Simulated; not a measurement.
# Charge state −1 of N_i (void) in Al2O3 (R-3c), part 2 of 2

How does the lattice of Al2O3 (R-3c) respond to N_i (void) at charge −1, and which states lie at the filling edge? The model is a cell of 80 host atoms with 1 N put in.

Plane-wave PAW DFT, PBEsol; relaxation and single points of a defect supercell at fixed charge in a uniform background.

So far: The structure; Geometry, PBEsol.

**3. Levels and charges at this geometry**

Level of this step: plane-wave PAW DFT, PBEsol; single point of a charged defect supercell on the structure relaxed with PBEsol; PAW set soft_1.

The relaxed structure is kept and the sampling changed to a 2×2×2 shifted mesh. This run also reports how far each state near the gap is spread, and the spin density at the nuclei.

The sampling is now a 2×2×2 shifted mesh.

qm1_M2.point/input.yaml reads:

```yaml
crystal:
  checkpoint: "../qm1_M2.relax.run"
  host: checkpoint
total_charge: -1
basis:
  ecutwfc: 420
  xc_grid: 2
hamiltonian:
  xc: pbesol
  pseudopotentials: { kind: paw, paw: { folder: soft_1 }, xc_functional: pbe }
kpoints:
  mp_grid: { grid: [2, 2, 2], shift: [0.5, 0.5, 0.5] }
magnetization:
  spin_polarized: true
  initial_magnetization: 2
  spin_locking: { lock_magnetization: hard }
scf:
  occupations: { method: fermi_dirac, width: 0.01 }
  max_iter: 60
output:
  forces: true
  eigenvalues: true
  charged_corrections:
    epsilon: [3.29, 3.29, 3.26]
    static_epsilon: [9.66, 9.66, 11.75]
    defect_position: [0.494839, 0.495925, 0.009237]
  eigenstates: { localisation: true }
  populations: true
  efg: {}
checkpoint:
  read: "../qm1_M2.relax.run"
  write: "../qm1_M2.point.run"
  compress: false
  write_wavefunctions: false
  write_every: 100000
```

The run is started by

```console
$ dft run input.yaml --threads 4 --pin off --max-ram 7536MiB --backend cpu --events-out ev --progress --plain --runs-dir out
```

Numbers of over 12 decimals in the logs are rounded to 6 here.

Output:

```text
[...]
crystal.checkpoint: the structure is that of <dir>, a `relax` run, at its step 6: its result, under pbesol at a charge of -1 e; 81 atoms read, 0 with a starting moment; crystal.structure_sha256 for this input is
[...]
Crystal: 81 atoms, lattice volume = 684.717 Å³
Basis set: ecut = 420 eV, 13355 PW (Γ), exchange–correlation on 144×144×144 points (8 copies of the dense FFT grid, shifted against one another)
Bands: 277, of which v1, the nominal top of the filled ones, is band 195 counted from 1 (194 counted from 0)
Symmetry: 1 space group operations
[...]
k-points: 4 of 8 (time reversal used)
[...]
Starting moments: Σ|m| = 2 μB on 81 of 81 sites; this step starts from the density that it was given
[...]
SCF iter   6: F=-44190.275498 eV  HF=-44190.275498 eV  |F-HF|=2.10e-9  |Δ(HF+E_count)|=   3.05e-8  Δρ=7.31e-7 (↑6.45e-7 ↓7.31e-7)  dr2=1.11e-8  dr2_m=4.45e-10  M=2.000 μB ∫|m|=2.107 μB  ethr=2.56e-11  ⟨swp⟩=6.6  Hψ=9737  notcnv=0
SCF 1 converged in 6 iterations: F = -44190.275498 eV  dr2 = 1.11e-8
[...]
SCF converged after 6 iterations
Stability checked in part: among states of this total moment the steps that led to this state did not find it unstable. No probe was made; neither looks for a lower state of another moment (fixed_total_moment; see scf.lower_state_search)
Magnetization: 2.0000 μB (196.0000 up, 194.0000 down)
Absolute magnetization: 2.1083 μB (∫|ρ↑−ρ↓|, with the PAW one-centre terms)
[...]
Per-site moments (μB) at R_I (Å): [(-0.000628686, 0.762059), (0.0010768, 0.762862), (-4.4416730997117705e-5, 0.764093), [... 78 left out ...]
Free energy (F): -44190.275498 eV
[...]
Internal energy: -44190.275498 eV  (E = F + TS)
E sigma→0 (E₀):  -44190.275498 eV
Fermi energy:    11.199647 (↑ 12.148169, ↓ 11.120714) eV
[...]
--- Forces (eV/Å), atoms counted from 1 ---
  atom   1  Al     0.00181555     0.00287845     0.00540787
  atom   2  Al     0.00016059     0.00140637    -0.00768263
  [... 7 atoms left out ...]
  atom  10  O     -0.00128519     0.00986877    -0.01555589
  [... 1 atom left out ...]
  atom  12  Al    -0.00079401    -0.00020146     0.00016987
  [... 15 atoms left out ...]
  atom  28  O      0.00598150     0.00553154     0.01561720
  [... 7 atoms left out ...]
  atom  36  O      0.00927662    -0.00173526    -0.01509505
  [... 10 atoms left out ...]
  atom  47  O     -0.00922841     0.00185335     0.01417348
  [... 11 atoms left out ...]
  atom  59  O     -0.00654008    -0.00868689    -0.01459773
  [... 3 atoms left out ...]
  atom  63  Al    -0.00073274    -0.00053670     0.00370061
  [... 11 atoms left out ...]
  atom  75  O      0.00262036    -0.00984139     0.01300878
  [... 5 atoms left out ...]
  atom  81  N      0.00033178     0.00180301     0.00007920
  max |Σ_I F_I| component: 4.62e-7 eV/Å
--- PAW observables at the nuclei: V_zz in 10²¹ V/m², potentials from the cell's mean, atoms counted from 1 ---
  atom   1  Al V_zz =    -0.780622   η = 0.3544   by run symmetry: allowed
            electrostatic potential = -1231.528239 V   contact ρ = 10081.762788 e/Å³   contact ρ_s (e/Å³): all electrons -0.023155, valence -0.023435
  [... 16 lines on atoms farther from the defect left out ...]
  atom  10  O  V_zz =    -4.399292   η = 0.6709   by run symmetry: allowed
[...]
atom  12  Al V_zz =    -3.726402   η = 0.0009   by run symmetry: allowed
[...]
atom  28  O  V_zz =    -4.396876   η = 0.6707   by run symmetry: allowed
[...]
atom  36  O  V_zz =    -4.397254   η = 0.6708   by run symmetry: allowed
[...]
atom  47  O  V_zz =    -4.398061   η = 0.6708   by run symmetry: allowed
[...]
atom  59  O  V_zz =    -4.399106   η = 0.6711   by run symmetry: allowed
[...]
atom  63  Al V_zz =    -3.717380   η = 0.0007   by run symmetry: allowed
[...]
atom  75  O  V_zz =    -4.398697   η = 0.6703   by run symmetry: allowed
[...]
atom  81  N  V_zz =   -10.426339   η = 0.0002   by run symmetry: allowed
[...]
F Makov-Payne    = n/a  (the rows are of the electrons' constant alone; dft place-levels tells what screens the charge)
[...]
--- Band table (eV; the first three rows and the last of 8) ---
[...]
[... further k-points left out ...]
--- Löwdin populations: 81 sites ---
  site symbol       q [e]    m [muB]
     0     Al      1.7523    -0.0025
     1     Al      1.7546     0.0014
  [... 7 atoms left out ...]
     9      O      6.7579     0.0812
  [... 1 atom left out ...]
    11     Al      1.7954    -0.0221
  [... 15 atoms left out ...]
    27      O      6.7579     0.0810
  [... 7 atoms left out ...]
    35      O      6.7579     0.0811
  [... 10 atoms left out ...]
    46      O      6.7579     0.0811
  [... 11 atoms left out ...]
    58      O      6.7578     0.0812
  [... 3 atoms left out ...]
    62     Al      1.7954    -0.0221
  [... 11 atoms left out ...]
    74      O      6.7579     0.0809
  [... 5 atoms left out ...]
    80      N      5.4999     1.5299
  spilling = 0.007996 (of n_electrons = 390.000000)
```

Wall time 2.3 min (4 threads of Arm Neoverse V1, shared host); peak memory 4 GiB.

Reading the cycles: dr2 is the Hartree energy of the density residual (eV), the measure of convergence; HF is the Harris–Foulkes estimate of the energy, which meets the free energy F at convergence.

Under PBEsol at a 2×2×2 shifted mesh the largest force component on this structure is 0.02 eV/Å.

States next to the filling edge at the first k-point, on the run's own zero (eigenstates.tsv). The participation number counts the atoms that a state is spread over, of 81; bands count from 0.

| spin | band | energy (eV) | occupation | participation | largest share on | share |
| --- | --- | --- | --- | --- | --- | --- |
| down | 188 | 7.476 | 1.00 | 34.5 | O10 | 0.07 |
| down | 189 | 7.476 | 1.00 | 34.5 | O28 | 0.06 |
| down | 190 | 7.569 | 1.00 | 17.4 | O47 | 0.09 |
| down | 191 | 7.631 | 1.00 | 42.7 | O75 | 0.05 |
| down | 192 | 7.631 | 1.00 | 42.7 | O69 | 0.05 |
| down | 193 | 10.011 | 1.00 | 4.7 | N81 | 0.42 |
| down | 194 | 12.193 | 0.00 | 2.6 | N81 | 0.61 |
| down | 195 | 12.193 | 0.00 | 2.6 | N81 | 0.61 |
| down | 196 | 14.064 | 0.00 | 79.0 | O16 | 0.01 |
| down | 197 | 15.548 | 0.00 | 77.9 | O6 | 0.02 |
| down | 198 | 16.522 | 0.00 | 67.1 | Al4 | 0.02 |
| up | 190 | 7.440 | 1.00 | 47.2 | O15 | 0.03 |
| up | 191 | 7.599 | 1.00 | 45.5 | O10 | 0.04 |
| up | 192 | 7.599 | 1.00 | 45.5 | O18 | 0.04 |
| up | 193 | 9.434 | 1.00 | 5.2 | N81 | 0.40 |
| up | 194 | 10.237 | 1.00 | 2.9 | N81 | 0.56 |
| up | 195 | 10.237 | 1.00 | 2.9 | N81 | 0.56 |
| up | 196 | 14.050 | 0.00 | 79.1 | O16 | 0.01 |
| up | 197 | 15.535 | 0.00 | 78.0 | O6 | 0.02 |
| up | 198 | 16.517 | 0.00 | 67.0 | Al4 | 0.02 |
| up | 199 | 16.635 | 0.00 | 57.5 | O6 | 0.03 |
| up | 200 | 16.736 | 0.00 | 70.0 | Al3 | 0.03 |

Under PBEsol at the first k-point of a 2×2×2 shifted mesh, the highest filled state is spin up, spread over 3 of 81 atoms, and the lowest empty one, 1.96 eV above it, is spin down, spread over 3 of 81 atoms.

Valence electrons by atom (Löwdin), nearest atoms first, with the excess over far atoms of the same element, which can also hold differences between inequivalent host sites (the log counts sites from 0):

| atom | distance from the centre (Å) | electrons | excess |
| --- | --- | --- | --- |
| N81 | 0.08 | 5.500 | - |
| Al63 | 1.83 | 1.795 | 0.043 |
| Al12 | 1.84 | 1.795 | 0.043 |
| O47 | 2.17 | 6.758 | -0.020 |
| O10 | 2.17 | 6.758 | -0.020 |
| O28 | 2.22 | 6.758 | -0.020 |
| O59 | 2.23 | 6.758 | -0.020 |
| O75 | 2.28 | 6.758 | -0.020 |

The largest moments in the atoms' spheres: N81 1.09, O59 0.08, O10 0.08, O47 0.08, O36 0.08, O28 0.08 μB.

Isotropic hyperfine couplings from the contact spin densities (Fermi contact term with core polarisation, no dipolar part), the largest:

| atom | isotope | distance from the centre (Å) | contact spin density (e/Å³) | A (MHz) |
| --- | --- | --- | --- | --- |
| Al12 | 27Al | 1.84 | -0.350 | -30.2 |
| Al63 | 27Al | 1.83 | -0.350 | -30.2 |
| O59 | 17O | 2.23 | 0.470 | -21.1 |
| O10 | 17O | 2.17 | 0.470 | -21.1 |
| O47 | 17O | 2.17 | 0.470 | -21.1 |
| O36 | 17O | 2.28 | 0.470 | -21.1 |
| O28 | 17O | 2.22 | 0.469 | -21.1 |
| O75 | 17O | 2.28 | 0.468 | -21.0 |
| N81 | 14N | 0.08 | 0.420 | 10.1 |
| Al23 | 27Al | 3.66 | 0.0460 | 4.0 |

From the caveats of place-levels on the PBEsol run of this state at a 2×2×2 shifted mesh, each cut to its opening words:

- charge −1 (2 μB): its displacements don't fall off away from the defect: farther atoms stand 0.02 Å off the host's places

**4. What came out**

| Quantity | Value |
| --- | --- |
| charge | −1 |
| total moment | 2.00 μB, locked in the input |
| energy over the lowest state of this charge, uncorrected | 1.40 eV |
| energy gained in the first finished relaxation of this state as set up | 5.80 eV, from the start as set up |
| largest displacement from the places given at the start | 0.25 Å |
| neighbours of N81 | Al 1.84, Al 1.84, O 2.23, O 2.23, O 2.23, O 2.23, O 2.23, O 2.23 Å |
| correction by place-levels, image charge and alignment (PBEsol) | 0.06 eV |
| highest filled state at the first k-point | spin up, spread over 3 of 81 atoms |
| lowest empty state at the first k-point | 1.96 eV above it, spin down, spread over 3 of 81 atoms |
| largest moment in an atom's sphere | 1.09 μB on N81 |
| largest contact hyperfine coupling | -30 MHz (27Al, Al12) |

What this shows: At charge −1 the cell relaxes by 5.80 eV from its start (a figure that depends in part on that start) in its first finished relaxation; after the last one (PBEsol) atoms stand up to 0.25 Å from the places given at the start; at the first k-point the highest filled state is spread over 3 of 81 atoms and the lowest empty one lies 1.96 eV above it. place-levels (PBEsol) holds charge −1 at 0 μB (lowest) and 2 μB (1.42 eV over the lowest), and puts (0/−1) at 3.33 eV above the valence top, with a gap of 6.04 eV. Another run of this charge, with another spin or start, lies 1.40 eV lower under PBEsol at a 2×2×2 shifted mesh, so this is not the ground state. The energy fell by 5.800 eV from the randomly displaced start; against the sites as typed, O10 ends farthest off, by 0.25 Å, once the mean shift is taken out. What this leaves open: PBEsol makes the gap too small and tends to spread out bound carriers.

[Logs are printed without paths, hosts, clocks, repeated set-up lines and the standing remarks that a program may print on its own settings, such as how far it seeks lower states.]

[Hosts, paths, dates, database ids (printed as entryN), source tags and the programs' standing remarks are cut or masked in the printed files.]

[A defect's name tells the site on which it was built; relaxed atoms can leave that site.]

[For some hosts the program warned that the k-mesh of the response run may be too coarse for force constants and the static dielectric constant; such warnings are not shown here.]
